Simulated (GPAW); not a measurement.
## O K-edge XANES of LiMnO2 (C2/m)

What does one-electron theory with a core hole give for the O K edge of LiMnO2 (C2/m)?

Calculated with GPAW 26.7.0; X-ray absorption from dipole matrix elements to empty bands, plane-wave PAW LDA+U.

Report form: the programs' logs are mostly left out.

## 1. The structure

The structure is monoclinic, space group C2/m (No. 12). The conventional cell has a = 5.441 Å, b = 2.810 Å, c = 5.358 Å, α = 90.00°, β = 116.23°, γ = 90.00°. Nearest to Mn lie 6 O at 1.92 to 2.33 Å. O has 3 Mn at 1.92 to 2.33 Å and 3 Li at 2.09 to 2.26 Å nearest. Li has 6 O at 2.09 to 2.26 Å nearest. Farther neighbours and most contacts between anions are not listed.

As a file:

```cif
data_structure
_symmetry_space_group_name_H-M 'P 1'
_symmetry_Int_Tables_number 1
_cell_length_a 5.4407
_cell_length_b 5.0198
_cell_length_c 5.0198
_cell_angle_alpha 32.506
_cell_angle_beta 85.971
_cell_angle_gamma 85.971
_cell_volume 73.48
loop_
_atom_site_label
_atom_site_type_symbol
_atom_site_fract_x
_atom_site_fract_y
_atom_site_fract_z
_atom_site_occupancy
Mn1 Mn 0.00000 0.00000 0.00000 1
Mn2 Mn 0.50000 0.50000 0.50000 1
O3 O 0.89051 0.38312 0.38312 1
O4 O 0.39051 0.88312 0.88312 1
O5 O 0.60949 0.11688 0.11688 1
O6 O 0.10949 0.61688 0.61688 1
Li7 Li 0.25000 0.25000 0.25000 1
Li8 Li 0.75000 0.75000 0.75000 1
```

## 2. The field without a hole

A plain self-consistent run shows whether there is a gap and which moments survive; both decide the set-up of the core-hole run.

The input, scf.py:

```python
import numpy as np
from ase import Atoms
from ase.parallel import parprint, paropen
from gpaw import GPAW, PW, FermiDirac, Mixer, MixerDif, setup_paths
from gpaw.test import gen
setup_paths.insert(0, '.')
gen('O', name='nch1s', xcname='LDA', corehole=(1, 0, 0), write_xml=True)
from gpaw.mpi import world
world.barrier()

atoms = Atoms('Mn2O4Li2',
    cell=[[5.4407413, 0, 0],
     [0.35268205, 1.40493724, 4.80625565],
     [0.35268205, -1.40493724, 4.80625565]],
    scaled_positions=[[0, 0, 0],
     [0.5, 0.5, 0.5],
     [0.89051023, 0.38311731, 0.38311731],
     [0.39051023, 0.88311731, 0.88311731],
     [0.60948977, 0.11688269, 0.11688269],
     [0.10948977, 0.61688269, 0.61688269],
     [0.25, 0.25, 0.25],
     [0.75, 0.75, 0.75]],
    magmoms=[4.0, -4.0, 0.0, 0.0, 0.0, 0.0, 0.0, 0.0],
    pbc=True)
atoms.calc = calc = GPAW(legacy_gpaw=True, mode=PW(500, force_complex_dtype=True), xc='LDA', setups={'Mn': ':d,4', 2: 'nch1s'},
    kpts={'size': (4, 8, 8), 'gamma': True}, occupations=FermiDirac(0.05),
    charge=0, mixer=MixerDif(0.05, 8, 50), maxiter=150,
    convergence={'density': 0.0001, 'eigenstates': 1e-6}, txt='scf.txt')
energy = atoms.get_potential_energy() + calc.get_reference_energy()
ef = calc.get_fermi_level()
out = dict(energy=energy, fermi=ef, forces=atoms.get_forces().tolist(), magmoms=atoms.get_magnetic_moments().tolist())
parprint(f'all-electron energy {energy:.4f} eV, Fermi level {ef:.4f} eV')
ev = np.array([[calc.get_eigenvalues(k, s) for k in range(len(calc.get_ibz_k_points()))] for s in range(calc.get_number_of_spins())])
out['homo'], out['lumo'], out['counts'] = ev[ev < ef].max(), ev[ev > ef].min(), sorted(set((ev < ef).sum((0, 2)).tolist()))
out['filled'] = (ev[:, 0] < ef).sum(1).tolist()
import json
with paropen('out.json', 'w') as f:
    json.dump(out, f)
```

Run with:

```console
$ OMP_NUM_THREADS=1 mpirun -n 4 gpaw python scf.py
```

Wall time 1.8 min (4 MPI ranks of Intel Xeon 6975P-C (Granite Rapids), shared host); peak memory 0.38 GiB.

The mesh shows a gap of 2.09 eV, so the hole is first treated in a charged cell, without the excited electron.

Site moments (μB): 3.71, -3.71, -0.03, 0.03, 0.03, -0.03, 0.00, 0.00.

## 3. Spectrum without a core hole, O atom 3

This cheap baseline ignores the attraction of the hole: it shows the absorber's empty states as they are in the ground state. The data set with a hole of occupation 0 only carries the core orbital.

The absorber has 2 Mn at 1.92 Å, 2 Li at 2.09 Å, 1 Li at 2.26 Å and 1 Mn at 2.33 Å (distorted octahedral, site symmetry m).

The input, xas.py:

```python
import numpy as np
from ase import Atoms
from ase.parallel import parprint, paropen
from gpaw import GPAW, PW, FermiDirac, Mixer, MixerDif, setup_paths
from gpaw.test import gen
setup_paths.insert(0, '.')
gen('O', name='nch1s', xcname='LDA', corehole=(1, 0, 0), write_xml=True)
from gpaw.mpi import world
world.barrier()

atoms = Atoms('Mn2O4Li2',
    cell=[[5.4407413, 0, 0],
     [0.35268205, 1.40493724, 4.80625565],
     [0.35268205, -1.40493724, 4.80625565]],
    scaled_positions=[[0, 0, 0],
     [0.5, 0.5, 0.5],
     [0.89051023, 0.38311731, 0.38311731],
     [0.39051023, 0.88311731, 0.88311731],
     [0.60948977, 0.11688269, 0.11688269],
     [0.10948977, 0.61688269, 0.61688269],
     [0.25, 0.25, 0.25],
     [0.75, 0.75, 0.75]],
    magmoms=[4.0, -4.0, 0.0, 0.0, 0.0, 0.0, 0.0, 0.0],
    pbc=True)
atoms.calc = calc = GPAW(legacy_gpaw=True, mode=PW(500, force_complex_dtype=True), xc='LDA', setups={'Mn': ':d,4', 2: 'nch1s'},
    kpts={'size': (4, 8, 8), 'gamma': True}, occupations=FermiDirac(0.02),
    charge=0, mixer=MixerDif(0.05, 8, 50), maxiter=150,
    convergence={'density': 0.0001, 'eigenstates': 1e-6}, txt='scf.txt')
energy = atoms.get_potential_energy() + calc.get_reference_energy()
ef = calc.get_fermi_level()
out = dict(energy=energy, fermi=ef, forces=atoms.get_forces().tolist(), magmoms=atoms.get_magnetic_moments().tolist())
parprint(f'all-electron energy {energy:.4f} eV, Fermi level {ef:.4f} eV')
ev = np.array([[calc.get_eigenvalues(k, s) for k in range(len(calc.get_ibz_k_points()))] for s in range(calc.get_number_of_spins())])
out['homo'], out['lumo'], out['counts'] = ev[ev < ef].max(), ev[ev > ef].min(), sorted(set((ev < ef).sum((0, 2)).tolist()))
out['filled'] = (ev[:, 0] < ef).sum(1).tolist()

from ase.units import Ha
from gpaw.xas import dipole_matrix_elements
nb = int(calc.get_number_of_electrons() / 2) + 57
top, nb = nb, nb + 8 + nb // 12
nscf = calc.fixed_density(kpts={'size': (3, 6, 6), 'gamma': True}, nbands=nb,
    convergence={'bands': top, 'eigenstates': 5e-3}, maxiter=60, txt='nscf.txt')
cell = atoms.cell.array
ops = [cell.T @ U.T @ np.linalg.inv(cell.T) for U in nscf.wfs.kd.symmetry.op_scc]
filled = [28, 28]  # bands filled in the ground state, by spin
E = np.arange(-25, 34, 0.1)
fwhm = np.interp(E, [4, 25], [0.9, 3.5])
Y, X, zero, highest = 0, 0, 1e9, 1e9
for spin in range(nscf.get_number_of_spins()):
    wfs = nscf.wfs
    mine = wfs.bd.get_slice()  # this rank's bands
    A = dipole_matrix_elements(wfs.setups[2])
    eps = np.zeros((wfs.kd.nibzkpts, nb))
    d = np.zeros((3, A.shape[1], wfs.kd.nibzkpts, nb), complex)
    for kpt in wfs.kpt_u:
        if kpt.s == spin and 2 in kpt.P_ani:
            eps[kpt.k, mine] = kpt.eps_n * Ha
            d[:, :, kpt.k, mine] = (kpt.weight * wfs.nspins / 2) ** 0.5 * np.inner(A, kpt.P_ani[2])
    world.sum(eps)
    world.sum(d)
    T = np.einsum('amkn,bmkn->abkn', d, d.conj()).real
    T = sum(np.einsum('ai,ijkn,bj->abkn', R, T, R) for R in ops) / len(ops)
    empty = np.ones_like(eps, bool) & (np.arange(nb) >= filled[spin])
    zero, highest = min(zero, eps[empty].min()), min(highest, eps[:, top - 1].min())
    lines = [(eps, T, empty)] if spin == 0 else lines + [(eps, T, empty)]
for eps, T, empty in lines:
    f = np.einsum('aakn->akn', T).reshape(3, -1)
    x = eps.ravel() - zero
    w = np.interp(x, E, fwhm) / 2.35482
    g = np.exp(-0.5 * ((E[:, None] - x) / w) ** 2) / (w * (2 * np.pi) ** 0.5)
    Y = Y + (f * empty.ravel()) @ g.T
    X = X + (f * ~empty.ravel()) @ g.T
out.update(E=E.round(2).tolist(), xas=Y.tolist(), xes=X.tolist(), zero=zero, valid=highest - zero, nk=len(eps), nb=nb)
for i in range(0, len(E), 10):
    parprint(f'{E[i]:7.2f}', *(f'{v:10.3e}' for v in Y[:, i]))
import json
with paropen('out.json', 'w') as f:
    json.dump(out, f)
```

Run with:

```console
$ OMP_NUM_THREADS=1 mpirun -n 4 gpaw python xas.py
```

Wall time 2.9 min (4 MPI ranks); peak memory 0.55 GiB; 12 min of CPU time.

The O K spectrum, O atom 3, no core hole (energy from the lowest empty level; intensity scaled to a mean of 1 over the first 20 eV; polarised curves are means over the symmetry-equivalent atoms):

| E (eV) | isotropic | ε ∥ x | ε ∥ y | ε ∥ z |
| --- | --- | --- | --- | --- |
| -2.00 | 0.00 | 0.00 | 0.00 | 0.00 |
| -1.25 | 0.00 | 0.00 | 0.00 | 0.00 |
| -0.50 | 0.27 | 0.14 | 0.34 | 0.32 |
| 0.25 | 1.33 | 0.59 | 1.89 | 1.50 |
| 1.00 | 0.65 | 0.34 | 1.00 | 0.61 |
| 1.75 | 1.12 | 1.58 | 0.66 | 1.12 |
| 2.50 | 1.39 | 1.94 | 1.09 | 1.16 |
| 3.25 | 0.84 | 0.54 | 1.22 | 0.75 |
| 4.00 | 0.10 | 0.10 | 0.12 | 0.10 |
| 4.75 | 0.26 | 0.31 | 0.24 | 0.24 |
| 5.50 | 0.59 | 0.68 | 0.55 | 0.56 |
| 6.25 | 0.98 | 1.20 | 0.83 | 0.92 |
| 7.00 | 1.17 | 1.42 | 0.90 | 1.18 |
| 7.75 | 1.34 | 1.83 | 0.91 | 1.27 |
| 8.50 | 1.49 | 2.16 | 0.99 | 1.33 |
| 9.25 | 1.73 | 1.99 | 1.50 | 1.71 |
| 10.00 | 2.23 | 1.98 | 2.43 | 2.29 |
| 10.75 | 2.35 | 1.92 | 2.93 | 2.20 |
| 11.50 | 1.90 | 1.54 | 2.52 | 1.65 |
| 12.25 | 1.38 | 1.06 | 1.82 | 1.26 |
| 13.00 | 1.03 | 0.74 | 1.22 | 1.15 |
| 13.75 | 0.85 | 0.59 | 0.77 | 1.19 |
| 14.50 | 0.75 | 0.54 | 0.60 | 1.10 |
| 15.25 | 0.61 | 0.49 | 0.53 | 0.81 |
| 16.00 | 0.51 | 0.43 | 0.52 | 0.57 |
| 16.75 | 0.50 | 0.38 | 0.63 | 0.48 |
| 17.50 | 0.53 | 0.36 | 0.75 | 0.47 |
| 18.25 | 0.50 | 0.33 | 0.73 | 0.46 |
| 19.00 | 0.43 | 0.29 | 0.58 | 0.41 |
| 19.75 | 0.36 | 0.28 | 0.44 | 0.36 |
| 20.50 | 0.34 | 0.30 | 0.39 | 0.33 |
| 21.25 | 0.37 | 0.35 | 0.41 | 0.34 |
| 22.00 | 0.41 | 0.41 | 0.43 | 0.38 |
| 22.75 | 0.44 | 0.47 | 0.42 | 0.41 |
| 23.50 | 0.45 | 0.52 | 0.40 | 0.44 |
| 24.25 | 0.46 | 0.57 | 0.38 | 0.44 |
| 25.00 | 0.48 | 0.62 | 0.36 | 0.46 |
| 25.75 | 0.53 | 0.72 | 0.35 | 0.51 |
| 26.50 | 0.62 | 0.86 | 0.37 | 0.63 |
| 27.25 | 0.75 | 1.02 | 0.43 | 0.81 |
| 28.00 | 0.90 | 1.16 | 0.55 | 0.99 |
| 28.75 | 1.02 | 1.24 | 0.71 | 1.11 |
| 29.50 | 1.08 | 1.23 | 0.90 | 1.12 |
| 30.25 | 1.08 | 1.17 | 1.05 | 1.03 |
| 31.00 | 1.03 | 1.08 | 1.14 | 0.89 |
| 31.75 | 0.95 | 0.97 | 1.12 | 0.75 |

Main maxima below 24 eV (height): 0.3 eV (1.33), 2.3 eV (1.41) and 10.5 eV (2.39). A K edge sees empty p states; the first features are O p mixed into the empty d states of the Mn neighbours, and the broad ones above probably into the cations' higher empty bands.

The same matrix elements for filled bands give the O K emission of O atom 3 (ground-state approximation; energy from the lowest empty level, largest value 1):

| E (eV) | emission |
| --- | --- |
| -24.00 | 0.00 |
| -23.25 | 0.00 |
| -22.50 | 0.00 |
| -21.75 | 0.00 |
| -21.00 | 0.00 |
| -20.25 | 0.00 |
| -19.50 | 0.00 |
| -18.75 | 0.00 |
| -18.00 | 0.00 |
| -17.25 | 0.00 |
| -16.50 | 0.00 |
| -15.75 | 0.00 |
| -15.00 | 0.00 |
| -14.25 | 0.00 |
| -13.50 | 0.00 |
| -12.75 | 0.00 |
| -12.00 | 0.00 |
| -11.25 | 0.00 |
| -10.50 | 0.00 |
| -9.75 | 0.00 |
| -9.00 | 0.06 |
| -8.25 | 0.20 |
| -7.50 | 0.39 |
| -6.75 | 0.63 |
| -6.00 | 0.67 |
| -5.25 | 0.67 |
| -4.50 | 0.93 |
| -3.75 | 0.90 |
| -3.00 | 0.50 |
| -2.25 | 0.22 |
| -1.50 | 0.01 |
| -0.75 | 0.00 |
| 0.00 | 0.00 |
| 0.75 | 0.00 |
| 1.50 | 0.00 |
| 2.25 | 0.00 |
| 3.00 | 0.00 |

Emission maxima: -4.2 eV (1.00).

## 4. Supercell without a hole, the energy reference

The photon energy needs a difference of total energies, so the cell and mesh of the coming hole run are first run without a hole.

The input, scf.py:

```python
import numpy as np
from ase import Atoms
from ase.parallel import parprint, paropen
from gpaw import GPAW, PW, FermiDirac, Mixer, MixerDif, setup_paths
from gpaw.test import gen
setup_paths.insert(0, '.')
gen('O', name='nch1s', xcname='LDA', corehole=(1, 0, 0), write_xml=True)
from gpaw.mpi import world
world.barrier()

atoms = Atoms('Mn8O16Li8',
    cell=[[-0.35268205, 4.21481173, -4.80625565],
     [5.08805926, -1.40493724, -4.80625565],
     [-5.79342335, -1.40493724, -4.80625565]],
    scaled_positions=[[0, 0, 0],
     [0, 0.5, 0.5],
     [0.5, 0.25, 0.25],
     [0.5, 0.75, 0.75],
     [0.75, 0.875, 0.375],
     [0.75, 0.375, 0.875],
     [0.25, 0.125, 0.625],
     [0.25, 0.625, 0.125],
     [0.80844134, 0.15791713, 0.2674069],
     [0.80844134, 0.65791713, 0.7674069],
     [0.30844134, 0.40791713, 0.5174069],
     [0.30844134, 0.90791713, 0.0174069],
     [0.55844134, 0.53291713, 0.1424069],
     [0.55844134, 0.03291713, 0.6424069],
     [0.05844134, 0.78291713, 0.3924069],
     [0.05844134, 0.28291713, 0.8924069],
     [0.94155866, 0.21708287, 0.6075931],
     [0.94155866, 0.71708287, 0.1075931],
     [0.44155866, 0.46708287, 0.8575931],
     [0.44155866, 0.96708287, 0.3575931],
     [0.69155866, 0.59208287, 0.4825931],
     [0.69155866, 0.09208287, 0.9825931],
     [0.19155865, 0.84208287, 0.7325931],
     [0.19155865, 0.34208287, 0.2325931],
     [0.875, 0.9375, 0.6875],
     [0.875, 0.4375, 0.1875],
     [0.375, 0.1875, 0.9375],
     [0.375, 0.6875, 0.4375],
     [0.625, 0.8125, 0.0625],
     [0.625, 0.3125, 0.5625],
     [0.125, 0.0625, 0.3125],
     [0.125, 0.5625, 0.8125]],
    magmoms=[4.0, 4.0, 4.0, 4.0, -4.0, -4.0, -4.0, -4.0, 0.0, 0.0, 0.0, 0.0, 0.0, 0.0, 0.0, 0.0, 0.0, 0.0, 0.0, 0.0, 0.0, 0.0, 0.0, 0.0, 0.0, 0.0, 0.0, 0.0, 0.0, 0.0, 0.0, 0.0],
    pbc=True)
atoms.calc = calc = GPAW(legacy_gpaw=True, mode=PW(500, force_complex_dtype=True), xc='LDA', setups={'Mn': ':d,4', 8: 'nch1s'},
    kpts={'size': (2, 2, 2), 'gamma': True}, occupations=FermiDirac(0.02),
    charge=0, mixer=MixerDif(0.05, 8, 50), maxiter=150,
    convergence={'density': 0.0001, 'eigenstates': 1e-6}, txt='scf.txt')
energy = atoms.get_potential_energy() + calc.get_reference_energy()
ef = calc.get_fermi_level()
out = dict(energy=energy, fermi=ef, forces=atoms.get_forces().tolist(), magmoms=atoms.get_magnetic_moments().tolist())
parprint(f'all-electron energy {energy:.4f} eV, Fermi level {ef:.4f} eV')
ev = np.array([[calc.get_eigenvalues(k, s) for k in range(len(calc.get_ibz_k_points()))] for s in range(calc.get_number_of_spins())])
out['homo'], out['lumo'], out['counts'] = ev[ev < ef].max(), ev[ev > ef].min(), sorted(set((ev < ef).sum((0, 2)).tolist()))
out['filled'] = (ev[:, 0] < ef).sum(1).tolist()
import json
with paropen('out.json', 'w') as f:
    json.dump(out, f)
```

Run with:

```console
$ OMP_NUM_THREADS=1 mpirun -n 4 gpaw python scf.py
```

Wall time 3.4 min (4 MPI ranks); peak memory 0.75 GiB.

Reference energy: -285924.905 eV with the cores included.

(Continued in part 2 of 2.)

[Logs are printed without paths, hosts, clocks, repeated set-up lines and the standing remarks that a program may print on its own settings, such as how far it seeks lower states.]

[Hosts, paths, dates, database ids (printed as entryN), source tags and the programs' standing remarks are cut or masked in the printed files.]

[Lists of maxima count a maximum above −3 eV only where it reaches 4 % of the highest in the window and stands out from its surroundings by 2 % of it (1.5 % where it reaches 55 %); shoulders and weaker maxima are passed over, and of the rest the first, up to two pre-edge ones and the few strongest are named.]
